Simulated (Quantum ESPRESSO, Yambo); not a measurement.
Planning a run of Yambo 5.3.0 on WO3 (P4/nmm). The input:

```
optics
bss
bse
em1s
dipoles
rim_cut
RandQpts= 1000000
RandGvec= 1 RL
Chimod= "HARTREE"
BSKmod= "SEX"
BSEmod= "coupling"
BSSmod= "d"
BSENGexx= 30 Ry
BSENGBlk= 6 Ry
% BSEQptR
 1 | 1 |
%
% BSEBands
 22 | 38 |
%
% BEnRange
 0 | 5 | eV
%
% BDmRange
 0.1 | 0.1 | eV
%
BEnSteps= 101
% BLongDir
 1 | 0 | 0 |
%
% BndsRnXs
 1 | 107 |
%
NGsBlkXs= 6 Ry
% LongDrXs
 1 | 1 | 1 |
%
% KfnQP_E
 1.128 | 1.0 | 1.0 |
%
WRbsWF
```

The database entry behind the starting cell lists a temperature of 1200 K, so it need not match the best structure at ambient conditions.

```sh
OMP_NUM_THREADS=1 mpirun -n 4 yambo -F bse7.in -J bse7,bse3_W -C bse7 > bse7.log
```

The stored states that it reads are on a 2×2×4 mesh. Symmetry: P4/nmm, No. 129, tetragonal system. Conventional cell: a = 5.303 Å, b = 5.303 Å, c = 3.935 Å, α = 90.00°, β = 90.00°, γ = 90.00°. Nearest to W lie 6 O at 1.75 to 2.18 Å. O has 2 W at 1.89 Å nearest. O has 2 W at 1.75 to 2.18 Å nearest. Farther neighbours and most contacts between anions are not listed.

Q: Estimate wall time and host memory on 4 MPI ranks of Arm Neoverse V1, shared host.

It took 61 s; on shared hardware allow 30 s to 2 min. Peak host memory was 2.2 GiB.

The kernel grows as the square of the matrix size, and full diagonalisation as its cube.

[Paths, hosts, dates, memory and timing lines, banners, echoed tables and standing remarks are left out of the program output.]

[Logs are printed without paths, hosts, clocks, repeated set-up lines and the standing remarks that a program may print on its own settings, such as how far it seeks lower states.]

[Runs of the session that timed out or met a known fault of the program may be left out.]

[Hosts, paths, dates, database ids (printed as entryN), source tags and the programs' standing remarks are cut or masked in the printed files.]

[This study's Quantum ESPRESSO runs used version 7.5.]
